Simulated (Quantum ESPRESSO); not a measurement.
# PbS (Galena): functionals and potentials for phonons, part 2 of 5

How much do the vibrations of PbS (Galena) move from one level of theory to another?

Quantum ESPRESSO 7.5; DFT LDA, scalar-relativistic, plane waves, PseudoDojo norm-conserving pseudopotentials.

So far. Step 2 (A probe with smearing): A gap of 0.24 eV on this mesh is too small to trust, so smearing is kept; the start stands at -2.7 GPa. Step 4 (Ground state): The cell stands at -0.0030 GPa, close enough for phonons.

The database entry behind the starting cell differs from later determinations by our own check (about 0.1 % short), so it need not match the best structure at ambient conditions.

## Step 5: Zone-centre response

At q = 0 one unit cell holds all displacements; symmetry groups them into irreducible representations that are solved one by one. With smeared occupations no response to a homogeneous field can be asked.

ph.in

```
phonons
&INPUTPH
  prefix       = 'x'
  outdir       = './tmp'
  fildyn       = 'g.dyn'
  tr2_ph       = 1.0d-18
  alpha_mix(1) = 0.4
  nmix_ph      = 8
/
0.000000000000 0.000000000000 0.000000000000
```

Launch:

```sh
$ OMP_NUM_THREADS=1 mpirun -n 4 ph.x -nk 4 -in ph.in > ph.out
```

The program printed:

```text
[banners, grids, parts of the stress and lines that vanish by symmetry left out]
[banner, memory and clock lines left out]
Program PHONON v.7.5

     ./tmp/x.save/

     IMPORTANT: XC functional enforced from input :
     Exchange-correlation= PW
                           (   1   4   0   0   0   0   0)
     Any further DFT definition will be discarded
     Please, verify this is what you really want

     G-vector sticks info

     Reading collected, re-writing distributed wavefunctions in ./tmp/

     Number and degeneracy of irreps per q-point
       N         xq(1)         xq(2)         xq(3)   N irreps
       1   0.000000000   0.000000000   0.000000000       2
        3   3

     Calculation of q =    0.0000000   0.0000000   0.0000000

     phonons

     bravais-lattice index     =            0
     lattice parameter (alat)  =       7.8122  a.u.
     unit-cell volume          =     337.1300 (a.u.)^3
     number of atoms/cell      =            2
     number of atomic types    =            2
     kinetic-energy cut-off    =      56.0000  Ry
     charge density cut-off    =     224.0000  Ry
     convergence threshold     =      1.0E-18
     beta                      =       0.4000
     number of iterations used =            8
     Exchange-correlation= PW
                           (   1   4   0   0   0   0   0)

     celldm(1)=    7.81215  celldm(2)=    0.00000  celldm(3)=    0.00000
     celldm(4)=    0.00000  celldm(5)=    0.00000  celldm(6)=    0.00000

     crystal axes: (cart. coord. in units of alat)
               a(1) = ( -0.7071  0.0000  0.7071 )
               a(2) = (  0.0000  0.7071  0.7071 )
               a(3) = ( -0.7071  0.7071  0.0000 )

     reciprocal axes: (cart. coord. in units 2 pi/alat)
               b(1) = ( -0.7071 -0.7071  0.7071 )
               b(2) = (  0.7071  0.7071  0.7071 )
               b(3) = ( -0.7071  0.7071 -0.7071 )

     Atoms inside the unit cell:

     Cartesian axes

     site n.  atom      mass           positions (alat units)
        1  Pb    207.2000   tau(    1) = (    0.00000    0.00000    0.00000  )
        2  S      32.0600   tau(    2) = (   -0.70711    0.70711    0.70711  )

     Computing dynamical matrix for
                    q = (   0.0000000   0.0000000   0.0000000 )

     49 Sym.Ops. (with q -> -q+G )

     G cutoff =  346.2819  (  19195 G-vectors)     FFT grid: ( 40, 40, 40)

     number of k points=    72  Gaussian smearing, width (Ry)=  0.0020
                       cart. coord. in units 2pi/alat
        k(    1) = (   0.0000000   0.0000000   0.0000000), wk =   0.0011574
        k(    2) = (  -0.0589256   0.0589256  -0.0589256), wk =   0.0092593
        k(    3) = (  -0.1178511   0.1178511  -0.1178511), wk =   0.0092593
        [... further k-points left out ...]

     PseudoPot. # 1 for Pb read from file:
     ./pseudo/Pb.upf
     Pseudo is Norm-conserving + core correction, Zval = 14.0
     Using radial grid of 1638 points,  6 beta functions with:
                l(1) =   0
                l(2) =   0
                l(3) =   1
                l(4) =   1
                l(5) =   2
                l(6) =   2

     PseudoPot. # 2 for S  read from file:
     ./pseudo/S.upf
     Pseudo is Norm-conserving + core correction, Zval =  6.0
     Using radial grid of 1132 points,  6 beta functions with:
                l(1) =   0
                l(2) =   0
                l(3) =   1
                l(4) =   1
                l(5) =   2
                l(6) =   2

     Mode symmetry, O_h (m-3m)  point group:

     Atomic displacements:
     There are    2 irreducible representations

     Representation     1      3 modes -  To be done

     Representation     2      3 modes -  To be done

     Alpha used in Ewald sum =   2.2000

     Representation #   1 modes #   1   2   3

     Self-consistent Calculation
      iter #   1   av.it.:   6.5
      thresh= 1.000E-02 alpha_mix =  0.400 |ddv_scf|^2 =  2.018E-07
      iter #   2   av.it.:  13.5
      thresh= 4.492E-05 alpha_mix =  0.400 |ddv_scf|^2 =  7.381E-09
      iter #   3   av.it.:  13.7
      thresh= 8.591E-06 alpha_mix =  0.400 |ddv_scf|^2 =  7.644E-10
      iter #   4   av.it.:  13.0
      thresh= 2.765E-06 alpha_mix =  0.400 |ddv_scf|^2 =  8.543E-11
      iter #   5   av.it.:  13.5
      thresh= 9.243E-07 alpha_mix =  0.400 |ddv_scf|^2 =  7.158E-13
      iter #   6   av.it.:  14.4
      thresh= 8.460E-08 alpha_mix =  0.400 |ddv_scf|^2 =  4.909E-15
      iter #   7   av.it.:  13.6
      thresh= 7.006E-09 alpha_mix =  0.400 |ddv_scf|^2 =  7.603E-16
      iter #   8   av.it.:  14.7
      thresh= 2.757E-09 alpha_mix =  0.400 |ddv_scf|^2 =  1.700E-18
      iter #   9   av.it.:  14.2
      thresh= 1.304E-10 alpha_mix =  0.400 |ddv_scf|^2 =  1.142E-19

     End of self-consistent calculation

     Convergence has been achieved

     Representation #   2 modes #   4   5   6

     Self-consistent Calculation
      iter #   1   av.it.:   9.3
      thresh= 1.000E-02 alpha_mix =  0.400 |ddv_scf|^2 =  2.902E-06
      iter #   2   av.it.:  14.2
      thresh= 1.703E-04 alpha_mix =  0.400 |ddv_scf|^2 =  1.342E-08
      iter #   3   av.it.:  13.6
      thresh= 1.158E-05 alpha_mix =  0.400 |ddv_scf|^2 =  2.468E-09
      iter #   4   av.it.:  14.0
      thresh= 4.968E-06 alpha_mix =  0.400 |ddv_scf|^2 =  1.456E-10
      iter #   5   av.it.:  13.8
      thresh= 1.207E-06 alpha_mix =  0.400 |ddv_scf|^2 =  4.455E-12
      iter #   6   av.it.:  13.7
      thresh= 2.111E-07 alpha_mix =  0.400 |ddv_scf|^2 =  1.740E-14
      iter #   7   av.it.:  13.1
      thresh= 1.319E-08 alpha_mix =  0.400 |ddv_scf|^2 =  3.411E-15
      iter #   8   av.it.:  13.6
      thresh= 5.840E-09 alpha_mix =  0.400 |ddv_scf|^2 =  6.633E-18
      iter #   9   av.it.:  14.1
      thresh= 2.575E-10 alpha_mix =  0.400 |ddv_scf|^2 =  5.633E-19

     End of self-consistent calculation

     Convergence has been achieved

     Number of q in the star =    1
     List of q in the star:
          1   0.000000000   0.000000000   0.000000000

     Diagonalizing the dynamical matrix

     q = (    0.000000000   0.000000000   0.000000000 )

 **************************************************************************
     freq (    1) =      -0.037555 [THz] =      -1.252694 [cm-1]
     freq (    2) =      -0.037555 [THz] =      -1.252694 [cm-1]
     freq (    3) =      -0.037555 [THz] =      -1.252694 [cm-1]
     freq (    4) =       2.079485 [THz] =      69.364164 [cm-1]
     freq (    5) =       2.079485 [THz] =      69.364164 [cm-1]
     freq (    6) =       2.079485 [THz] =      69.364164 [cm-1]
 **************************************************************************

     Mode symmetry, O_h (m-3m)  point group:

     freq (   1-   3) =         -1.3  [cm-1]   --> T_1u G_15  G_4- I
     freq (   4-   6) =         69.4  [cm-1]   --> T_1u G_15  G_4- I
```

Run time: 1.8 min. Hardware: 4 MPI ranks of AMD EPYC 7B13 (Zen 3), shared host; 7 min of CPU time.

Numbers from this step:

| Property | Result |
| --- | --- |
| largest acoustic frequency at the zone centre before the sum rule | -1.25 cm⁻¹ |
| highest optical zone-centre mode (no LO-TO term) | 69.36 cm⁻¹ |
| lowest optical zone-centre mode | 69.36 cm⁻¹ |

The acoustic modes at Γ come out as far as 1.2 cm⁻¹ from zero, where they should vanish, a small numerical error.

## Step 6: Modes with the sum rule

A rigid shift of the crystal must cost nothing, but grids and finite bases break this; the acoustic sum rule is imposed before the matrix is diagonalised again.

dynmat.in

```
&INPUT
  fildyn = 'g.dyn'
  asr    = 'simple'
  fileig = 'dynmat.eig'
/
```

Launch:

```sh
$ dynmat.x -in dynmat.in > dynmat.out
```

The program printed:

```text
[banner, memory and clock lines left out]
Program DYNMAT v.7.5

     Reading Dynamical Matrix from file g.dyn
     ...Force constants read
     ...epsilon and Z* not read (not found on file)
     A direction for q was not specified:TO-LO splitting will be absent

     Polarizability (A^3 units)
     multiply by 1.000000 for Clausius-Mossotti correction
         0.000000    0.000000    0.000000
         0.000000    0.000000    0.000000
         0.000000    0.000000    0.000000

     IR activities are in (D/A)^2/amu units

# mode   [cm-1]    [THz]      IR
    1     -0.00   -0.0000    0.0000
    2     -0.00   -0.0000    0.0000
    3     -0.00   -0.0000    0.0000
    4     69.37    2.0797    0.0000
    5     69.37    2.0797    0.0000
    6     69.37    2.0797    0.0000
```

It took 0.65 s on 1 thread.

This step gave:

```
highest optical zone-centre mode (no LO-TO term) : 69.37 cm⁻¹
lowest optical zone-centre mode                  : 69.37 cm⁻¹
```

Unit eigenvectors of the mass-weighted matrix after the sum rule; no LO-TO term. The modes at Γ (shares of kinetic energy by element, %):

| mode | frequency (cm⁻¹) | symmetry | Pb % | S % |
| --- | --- | --- | --- | --- |
| 1 | 0.0 | acoustic | 87 | 13 |
| 2 | 0.0 | acoustic | 87 | 13 |
| 3 | 0.0 | acoustic | 87 | 13 |
| 4 | 69.4 | T1u | 13 | 87 |
| 5 | 69.4 | T1u | 13 | 87 |
| 6 | 69.4 | T1u | 13 | 87 |

Displacements in mode 5 (69.4 cm⁻¹), the largest set to 1:
```
Pb1  0.00  0.00 -0.15
S2   0.00  0.00  1.00
```

The rule moves no optical mode by more than 0.1 cm⁻¹.

## Step 7: Relaxing the cell and atoms, PBE, PseudoDojo NC

Each level has its own equilibrium cell, and frequencies belong to that cell.

The potential files change with the level, under the same file names as before.

This step: DFT PBE, scalar-relativistic, plane waves, PseudoDojo norm-conserving pseudopotentials (Quantum ESPRESSO 7.5).

relax.in

```
&CONTROL
  calculation   = 'vc-relax'
  prefix        = 'x'
  outdir        = './tmp'
  pseudo_dir    = './pseudo'
  tprnfor       = .true.
  tstress       = .true.
  forc_conv_thr = 2.0d-05
  etot_conv_thr = 1.0d-07
  nstep         = 40
/
&SYSTEM
  ibrav       = 0
  nat         = 2
  ntyp        = 2
  ecutwfc     = 74
  occupations = 'smearing'
  smearing    = 'gaussian'
  degauss     = 0.002
/
&ELECTRONS
  conv_thr         = 1.0d-11
  mixing_beta      = 0.7
  electron_maxstep = 100
/
&IONS
/
&CELL
  press_conv_thr = 0.2
/
ATOMIC_SPECIES
 Pb    207.2000  Pb.upf
 S      32.0600  S.upf
CELL_PARAMETERS angstrom
    -2.923189136    0.000000000    2.923189136
     0.000000000    2.923189136    2.923189136
    -2.923189136    2.923189136    0.000000000
ATOMIC_POSITIONS crystal
 Pb     0.000000000   0.000000000   0.000000000
 S      0.500000000   0.500000000   0.500000000
K_POINTS automatic
 10 10 10 0 0 0
```

Launch:

```sh
$ OMP_NUM_THREADS=1 mpirun -n 4 pw.x -nk 4 -in relax.in > relax.out
```

The program printed:

```text
[banners, grids, parts of the stress and lines that vanish by symmetry left out]
[banner, memory and clock lines left out]
Program PWSCF v.7.5

[...]
kinetic-energy cutoff     =      74.0000  Ry
     charge density cutoff     =     296.0000  Ry
     scf convergence threshold =      1.0E-11
[...]
energy convergence thresh.=      1.0E-07
     force convergence thresh. =      2.0E-05
     press convergence thresh. =      2.0E-01
     Exchange-correlation= PBE
                           (   1   4   3   4   0   0   0)
[...]
48 Sym. Ops., with inversion, found
[...]
number of k points=    47  Gaussian smearing, width (Ry)=  0.0020
[...]
End of self-consistent calculation
[...]
the Fermi energy is     9.5743 ev
!    total energy              =    -162.84781509 Ry
[...]
scf convergence threshold =      1.0E-13
[...]
press convergence thresh. =      2.0E-01
     Exchange-correlation= PBE
                           (   1   4   3   4   0   0   0)
[...]
48 Sym. Ops., with inversion, found
[...]
number of k points=    47  Gaussian smearing, width (Ry)=  0.0020
[...]
c_bands:  1 eigenvalues not converged
[...]
End of self-consistent calculation
[...]
the Fermi energy is     8.4476 ev
!    total energy              =    -162.85260717 Ry
[...]
convergence has been achieved in  13 iterations
[...]
atom    1 type  1   force =    -0.00000000   -0.00000000    0.00000000
     atom    2 type  2   force =     0.00000000    0.00000000    0.00000000
     Total force =     0.000000     Total SCF correction =     0.000000
[...]
total   stress  (Ry/bohr**3)                   (kbar)     P=       -0.03
[...]
XML data file, charge density, pseudopotentials, collected wavefunctions
```

Wall time 57 s (4 MPI ranks); 3.8 min of CPU time.

Step by step:

| step | energy less that of the first step (eV) | largest force (eV/Å) | pressure (GPa) | volume (Å³) |
| --- | --- | --- | --- | --- |
| 1 | 0.0000 | 0.0000 | 5.22 | 49.96 |
| 2 | -0.0357 | 0.0000 | 3.35 | 51.30 |
| 3 | -0.0584 | 0.0000 | 1.52 | 52.80 |
| 4 | -0.0651 | 0.0000 | 0.13 | 54.13 |
| 5 | -0.0652 | 0.0000 | 0.01 | 54.25 |
| 6 | -0.0652 | 0.0000 | 0.00 | 54.26 |
| 7 | -0.0652 | 0.0000 | 0.00 | 54.26 |

| conventional cell, symmetrised | before | after | change |
| --- | --- | --- | --- |
| a (Å) | 5.846 | 6.010 | +2.8 % |
| b (Å) | 5.846 | 6.010 | +2.8 % |
| c (Å) | 5.846 | 6.010 | +2.8 % |
| volume (Å³/atom) | 24.98 | 27.13 | +8.6 % |

Final coordinates:

```
Pb S
1.0
    -3.00478    0.00000    3.00478
     0.00000    3.00478    3.00478
    -3.00478    3.00478    0.00000
Pb S
1 1
Direct
  0.00000 0.00000 0.00000
  0.50000 0.50000 0.50000
```

Numbers from this step:

```yaml
volume_per_atom: 27.13 Å³
gap_on_the_k_mesh: 0.5040 eV
```

The volume changes by +8.6 % from the cell with which this run began.

## Step 8: Self-consistent run for the response, PBE, PseudoDojo NC

scf.in

```
&CONTROL
  calculation = 'scf'
  prefix      = 'x'
  outdir      = './tmp'
  pseudo_dir  = './pseudo'
  tprnfor     = .true.
  tstress     = .true.
/
&SYSTEM
  ibrav       = 0
  nat         = 2
  ntyp        = 2
  ecutwfc     = 62.0
  occupations = 'smearing'
  smearing    = 'gaussian'
  degauss     = 0.002
/
&ELECTRONS
  conv_thr         = 1.0d-12
  mixing_beta      = 0.7
  electron_maxstep = 100
/
ATOMIC_SPECIES
 Pb    207.2000  Pb.upf
 S      32.0600  S.upf
CELL_PARAMETERS angstrom
    -3.004782121    0.000000000    3.004782121
     0.000000000    3.004782121    3.004782121
    -3.004782121    3.004782121    0.000000000
ATOMIC_POSITIONS crystal
 Pb     0.000000000   0.000000000   0.000000000
 S      0.500000000   0.500000000   0.500000000
K_POINTS automatic
 12 12 12 0 0 0
```

Launch:

```sh
$ OMP_NUM_THREADS=1 mpirun -n 4 pw.x -nk 4 -in scf.in > scf.out
```

The program printed:

```text
[banners, grids, parts of the stress and lines that vanish by symmetry left out]
[banner, memory and clock lines left out]
Program PWSCF v.7.5

[...]
kinetic-energy cutoff     =      62.0000  Ry
     charge density cutoff     =     248.0000  Ry
     scf convergence threshold =      1.0E-12
[...]
Exchange-correlation= PBE
                           (   1   4   3   4   0   0   0)
[...]
48 Sym. Ops., with inversion, found
[...]
number of k points=    72  Gaussian smearing, width (Ry)=  0.0020
[...]
End of self-consistent calculation
[...]
the Fermi energy is     8.4476 ev
!    total energy              =    -162.85258587 Ry
[...]
convergence has been achieved in  15 iterations
[...]
atom    1 type  1   force =     0.00000000    0.00000000    0.00000000
     atom    2 type  2   force =    -0.00000000    0.00000000   -0.00000000
     Total force =     0.000000     Total SCF correction =     0.000000
[...]
total   stress  (Ry/bohr**3)                   (kbar)     P=       -0.05
[...]
XML data file, charge density, pseudopotentials, collected wavefunctions
```

Run time: 17 s. Hardware: 4 MPI ranks.

This step gave:

```yaml
pressure: -0.005 GPa
gap_on_the_k_mesh: 0.5039 eV
```

## Step 9: Self-consistent run for the response, PBE, PseudoDojo NC

Edit scf.in of step 8 so:

```diff
@@ -13,5 +13,4 @@
   ecutwfc     = 62.0
-  occupations = 'smearing'
-  smearing    = 'gaussian'
-  degauss     = 0.002
+  occupations = 'fixed'
+  nbnd        = 12
 /
```

The program printed:

```text
[banners, grids, parts of the stress and lines that vanish by symmetry left out]
[banner, memory and clock lines left out]
Program PWSCF v.7.5

[...]
kinetic-energy cutoff     =      62.0000  Ry
     charge density cutoff     =     248.0000  Ry
     scf convergence threshold =      1.0E-12
[...]
Exchange-correlation= PBE
                           (   1   4   3   4   0   0   0)
[...]
48 Sym. Ops., with inversion, found
[...]
number of k points=    72
[...]
End of self-consistent calculation
[...]
highest occupied, lowest unoccupied level (ev):     8.0515    8.5554
!    total energy              =    -162.85258587 Ry
[...]
convergence has been achieved in  12 iterations
[...]
atom    1 type  1   force =    -0.00000000   -0.00000000    0.00000000
     atom    2 type  2   force =    -0.00000000    0.00000000    0.00000000
     Total force =     0.000000     Total SCF correction =     0.000000
[...]
total   stress  (Ry/bohr**3)                   (kbar)     P=       -0.05
[...]
XML data file, charge density, pseudopotentials, collected wavefunctions
```

Wall time 14 s (4 MPI ranks).

## Step 10: Zone-centre response, PBE, PseudoDojo NC

It starts from a fresh copy of the ground state of step 9.

ph.in

```
phonons
&INPUTPH
  prefix = 'x'
  outdir = './tmp'
  fildyn = 'g.dyn'
  tr2_ph = 1.0d-18
  epsil  = .true.
/
0.000000000000 0.000000000000 0.000000000000
```

Launch:

```sh
$ OMP_NUM_THREADS=1 mpirun -n 4 ph.x -nk 4 -in ph.in > ph.out
```

The program printed:

```text
[banners, grids, parts of the stress and lines that vanish by symmetry left out]
[banner, memory and clock lines left out]
Program PHONON v.7.5

[...]
Exchange-correlation= PBE
                           (   1   4   3   4   0   0   0)
[...]
kinetic-energy cut-off    =      62.0000  Ry
     charge density cut-off    =     248.0000  Ry
     convergence threshold     =      1.0E-18
[...]
Exchange-correlation= PBE
                           (   1   4   3   4   0   0   0)
[...]
q = (   0.0000000   0.0000000   0.0000000 )
     49 Sym.Ops. (with q -> -q+G )
     G cutoff =  405.0845  (  24045 G-vectors)     FFT grid: ( 45, 45, 45)
     number of k points=    72
[...]
Mode symmetry, O_h (m-3m)  point group:
[...]
Dielectric constant
[...]
End of electric fields calculation
          Dielectric constant in cartesian axis
          (      16.067831314       0.000000000      -0.000000000 )
[...]
Ey  (       -0.00000        4.34459        0.00000 )
      Ez  (       -0.00000        0.00000        4.34459 )
           atom    2  S     Mean Z*:       -4.34342
      Ex  (       -4.34342       -0.00000       -0.00000 )
      Ey  (       -0.00000       -4.34342        0.00000 )
      Ez  (       -0.00000        0.00000       -4.34342 )
          Effective charges Sum: Mean:        0.00118
[...]
Effective charges (d Force / dE) in cartesian axis with asr applied:
           atom    1  Pb    Mean Z*:        4.34400
[...]
atom    2  S     Mean Z*:       -4.34400
[...]
q = (    0.000000000   0.000000000   0.000000000 )
[...]
freq (    1) =      -0.031859 [THz] =      -1.062703 [cm-1]
     freq (    2) =      -0.031859 [THz] =      -1.062703 [cm-1]
     freq (    3) =      -0.031859 [THz] =      -1.062703 [cm-1]
     freq (    4) =       1.462808 [THz] =      48.794026 [cm-1]
     freq (    5) =       1.462808 [THz] =      48.794026 [cm-1]
     freq (    6) =       1.462808 [THz] =      48.794026 [cm-1]
[...]
Mode symmetry, O_h (m-3m)  point group:
     freq (   1-   3) =         -1.1  [cm-1]   --> T_1u G_15  G_4- I
     freq (   4-   6) =         48.8  [cm-1]   --> T_1u G_15  G_4- I
```

Wall time 4.5 min (4 MPI ranks).

Numbers from this step:

| Item | Value |
| --- | --- |
| miss of the charge sum rule | 0.001170 e |
| largest acoustic frequency at the zone centre before the sum rule | -1.06 cm⁻¹ |
| highest optical zone-centre mode (no LO-TO term) | 48.79 cm⁻¹ |
| lowest optical zone-centre mode | 48.79 cm⁻¹ |
| mean high-frequency dielectric constant | 16.07 |
| largest Born charge in size (third of the trace) | 4.345 e |

Born charge (rows field, columns displacement), before the sum rule (e), principal values of the symmetric part by kind of site:

| atom | atoms with these values | low | middle | high | mean |
| --- | --- | --- | --- | --- | --- |
| Pb1 | 1 | 4.34 | 4.34 | 4.34 | 4.34 |
| S2 | 1 | -4.34 | -4.34 | -4.34 | -4.34 |

In full for S2:

```
-4.34  0.00  0.00
 0.00 -4.34  0.00
 0.00  0.00 -4.34
```

The acoustic modes at Γ come out as far as 1.1 cm⁻¹ from zero, where they should vanish, a small numerical error; the Born charges miss their sum rule by 0.0012 e, which is good.

(Part 2 of 5 ends here.)

[Host names and launcher messages were left out of these logs when they were recorded.]

[Logs are printed without paths, hosts, clocks, repeated set-up lines and the standing remarks that a program may print on its own settings, such as how far it seeks lower states.]

[Hosts, paths, dates, database ids (printed as entryN), source tags and the programs' standing remarks are cut or masked in the printed files.]
